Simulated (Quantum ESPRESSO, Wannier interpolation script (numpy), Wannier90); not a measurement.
# Os: Hall response under strain, part 2 of 2

How sensitive is the Hall response of Os to the lattice?

Quantum ESPRESSO and Wannier90; PBE, plane waves, spinors with spin–orbit coupling; Wannier interpolation.

So far. Step 6 (Berry-phase sums): On the meshes from coarse to fine the spin Hall component z:xy at 300 K reads -62, -55 and -63 (hbar/e) S/cm. The last step changes it by about 13 %, so the sum is not converged. Step 7 (The state with spin–orbit coupling, Quantum ESPRESSO): The run, held to time reversal, converged; its Fermi energy lies at 26.44 eV on this program's zero.

## 8. Wannier90

Level of this step: PBE plane-wave DFT on spinors with spin-orbit coupling, PseudoDojo norm-conserving fully relativistic potentials; Wannier functions (Wannier90).

Wannier90 is run for this member, with no localisation steps.

Input file w.win:

```
num_wann = 36
num_bands = 74
exclude_bands = 1-16
dis_win_max = 69.18
dis_froz_max = 29.44
dis_num_iter = 40
dis_conv_tol = 1e-7
dis_mix_ratio = 0.8
num_iter = 0
conv_tol = 1e-6
conv_window = 4
num_print_cycles = 50
guiding_centres = true
spinors = true
spn_formatted = true
write_u_matrices = true
begin projections
f=0.333333,0.666667,0.250000:s;p;d
f=0.666667,0.333333,0.750000:s;p;d
end projections
begin unit_cell_cart
ang
 2.79047913 0.00000000 0.00000000
 -1.39523956 2.41662581 0.00000000
 0.00000000 0.00000000 4.14691200
end unit_cell_cart
begin atoms_frac
Os 0.33333333 0.66666667 0.25000000
Os 0.66666667 0.33333333 0.75000000
end atoms_frac
mp_grid = 6 6 4
begin kpoints
 0.0000000000 0.0000000000 0.0000000000
 0.0000000000 0.0000000000 0.2500000000
 0.0000000000 0.0000000000 0.5000000000
 ... (the rest of the uniform mesh)
end kpoints
```

Launch:

```
$ OMP_NUM_THREADS=1 mpirun -n 4 wannier90.x w > wannier90.out
```

The log of the run:

```text
[excerpt: banners, tables of k-points and intermediate centres left out]
                                    SYSTEM
                                    ------
                              Lattice Vectors (Ang)
                    a_1     2.790479   0.000000   0.000000
                    a_2    -1.395240   2.416626   0.000000
                    a_3     0.000000   0.000000   4.146912
                   Unit Cell Volume:      27.96488  (Ang^3)
                        Reciprocal-Space Vectors (Ang^-1)
                    b_1     2.251651   1.299991  -0.000000
[...]
 All done: wannier90 exiting
```

Wannier90's subspace iteration was stopped at its cap, which is common practice; the check of the interpolation is the first test of the model.

Read from the output:

* gauge-invariant spread: 31.47 Å²
* diagonal spread: 0.03509 Å²
* off-diagonal spread: 22.69 Å²
* total spread: 54.20 Å²

## 9. Berry-phase sums

The same sums are made on Wannier90's model.

Input file berry.in:

```
seed = w
model = wannier90
reduce_mesh = true
fermi_energy = 26.43722
temperature = 300
threads = 4
electrons = 16
meshes = 24 24 16  54 54 36  84 84 56
outer_window = 15.14 69.18
frozen_window = 15.14 29.44
broadening = 0.2
```

Launch:

```
$ python berry.py berry.in
```

The log of the run:

```text
Wannier interpolation of Berry-phase quantities

 bands 74, functions 36, k-points 144 (6 6 4), neighbours 8
 states in the outer window: 64 to 72; frozen: 18 to 24
 subspace: Omega_I = 31.4687 A^2 [...]; least singular value of the projections 5.64e-02; [...]; share on the trial orbitals 0.9852
 total spread 54.1951 A^2
   n      centre (A)                     spread (A^2)
   1    0.0000    1.6111    1.0367     2.0816
   2    0.0000    1.6111    1.0367     2.0816
   3    0.0000    1.6111    1.0367     2.4304
   4    0.0000    1.6111    1.0367     2.4304
   5    0.0000    1.6352    1.0367     2.2290
   6    0.0000    1.6352    1.0367     2.2290
[...]
sums are averaged over 48 operations of the point group (24 with time reversal)
 Fermi level of the model for 16 electrons at 300 K: 26.3759 eV (-61 meV from the typed one)
 model ready after 7 s

 anomalous Hall conductivity at the Fermi level (S/cm)
   mesh            T = 0: yz          zx          xy    |  T: yz          zx          xy       seconds   points summed
   24   24   16          0.0         0.0         0.0  |         0.0         0.0         0.0       6.6      9216
   54   54   36          0.0         0.0         0.0  |         0.0         0.0         0.0       6.0      8640
   84   84   56          0.0         0.0         0.0  |         0.0         0.0         0.0      18.7     27648
 mesh 24 24 16: spin Hall z:xy x:yz y:zx    -157.7      25.3    -156.3; orbital    5142.4    6129.3    5810.2; Nernst   0.000   0.000   0.000
 mesh 54 54 36: spin Hall z:xy x:yz y:zx    -161.6      -6.8    -150.6; orbital    5191.7    6143.8    5785.5; Nernst   0.000   0.000   0.000
 mesh 84 84 56: spin Hall z:xy x:yz y:zx    -164.6     -12.1    -164.9; orbital    5190.5    6143.6    5789.3; Nernst   0.000   0.000   0.000
 largest part removed by the averaging on the shifted mesh 24 24 16 (noise of model and mesh): ahc 0, shc 25, ohc 38

 at the Fermi level, T = 300 K: states below 16.001, density of states 1.163 /eV a cell
[...]
plasma energies xx yy zz (eV):    7.071    7.071    9.039
[...]
spin Hall conductivity ((hbar/e) S/cm); rows current, columns field
   x         0.0        0.0        0.0
             0.0        0.0      -12.1
             0.0      164.9        0.0
   y         0.0        0.0       12.1
             0.0        0.0        0.0
          -164.9        0.0        0.0
   z         0.0     -164.6        0.0
           164.6        0.0        0.0
             0.0        0.0        0.0
 orbital (atom-centred) Hall conductivity ((hbar/e) S/cm); rows current, columns field
   x         0.0        0.0        0.0
             0.0        0.0     6143.6
             0.0    -5789.3        0.0
   y         0.0        0.0    -6143.6
             0.0        0.0        0.0
          5789.3        0.0        0.0
   z         0.0     5190.5        0.0
         -5190.5        0.0        0.0
             0.0        0.0        0.0
[...]
done after 39 s
```

Wall time 39 s (4 threads); peak memory 0.58 GiB.

The model could not be held against a path, so its sums are not taken as properties.

This step gave:

```yaml
least_singular_value_of_the_projections: 0.05640
```

## 10. The other members

The remaining members follow the same steps, on meshes that follow the cell. Their meshes and the values on the three meshes of the zone sum are listed; a run whose values don't stand shows the reason.

```csv
run,SCF mesh,Wannier mesh,finest sum,spin Hall value on the three meshes
axial strain -0.020,9×9×5,6×6×3,90×90×45,"-114, -98, -102"
axial strain +0.020,9×9×5,6×6×3,90×90×45,"-66, -89, -90"
axial strain +0.040,9×9×5,6×6×3,90×90×45,"-94, -107, -109"
```

## 11. Trends

```csv
run,spin Hall conductivity ((hbar/e) S/cm),"miss along the path near the Fermi energy, r.m.s. (eV)",core-minutes
unstrained,-63,0.0224,11
axial strain -0.020,-102,0.0329,11
axial strain +0.020,-90,0.0148,9.9
axial strain +0.040,-109,0.0097,9.7
```

The runs together, line y:zx. The spin Hall conductivity, y:zx by shift of the Fermi energy, zero at the neutral filling; values in (hbar/e) S/cm:

```csv
shift of the Fermi energy (eV),unstrained,axial strain -0.020,axial strain +0.020,axial strain +0.040
-1.4,-305,-389,-293,-402
-1.2,-184,-350,-203,-279
-1.0,52,46.9,-99,-292
-0.8,-114,-149,-113,-223
-0.6,-167,-185,-161,-228
-0.4,-153,-175,-138,-156
-0.2,-143,-156,-98.4,-93.4
0.0,-117,-154,-65.5,-33.7
0.2,-95.7,-118,-1.9,26
0.4,33.2,14.1,184,139
0.6,254,169,326,341
0.8,359,299,429,451
1.0,607,605,527,458
1.2,509,671,502,432
1.4,635,692,586,550
```

The three components z:xy, x:yz and y:zx, in (ħ/e) S/cm:

```csv
run,z:xy,x:yz,y:zx
unstrained,-63,-220,-117
axial strain -0.020,-102,-134,-154
axial strain +0.020,-90,-300,-66
axial strain +0.040,-109,-472,-34
```

## 12. Results

```json
{
  "spin Hall conductivity z:xy, unstrained": "-63 (hbar/e) S/cm",
  "spin Hall conductivity z:xy, axial strain -0.020": "-102 (hbar/e) S/cm",
  "spin Hall conductivity z:xy, axial strain +0.020": "-90 (hbar/e) S/cm",
  "spin Hall conductivity z:xy, axial strain +0.040": "-109 (hbar/e) S/cm"
}
```

**Reading.** The component that moves most, x:yz, spans -472 to -134 (ħ/e) S/cm over the 4 runs whose values stand, and z:xy spans -109 to -63. Atoms moved with the cell and were not relaxed. The core-minutes count the non-self-consistent and interface steps too, which are shown for the first run alone, but not the run along the path. Axial strain changes the main axis by the stated share at fixed volume. Only the intrinsic part is computed; wherever there are carriers, scattering adds side-jump and skew parts of either sign.

[Logs and program files are shortened in this print: banners, set-up blocks, solver, clock and traceback lines can be left out without a mark of their own.]

[Logs are printed without paths, hosts, clocks, repeated set-up lines and the standing remarks that a program may print on its own settings, such as how far it seeks lower states.]

[Hosts, paths, dates, database ids (printed as entryN), source tags and the programs' standing remarks are cut or masked in the printed files.]

[Where a cell is said to come from a database of computed structures, the database is the Materials Project.]

[Lattice constants of own cells that a recipe calls measured were typed without a cited source.]

[This study's Quantum ESPRESSO runs used version 7.5.]
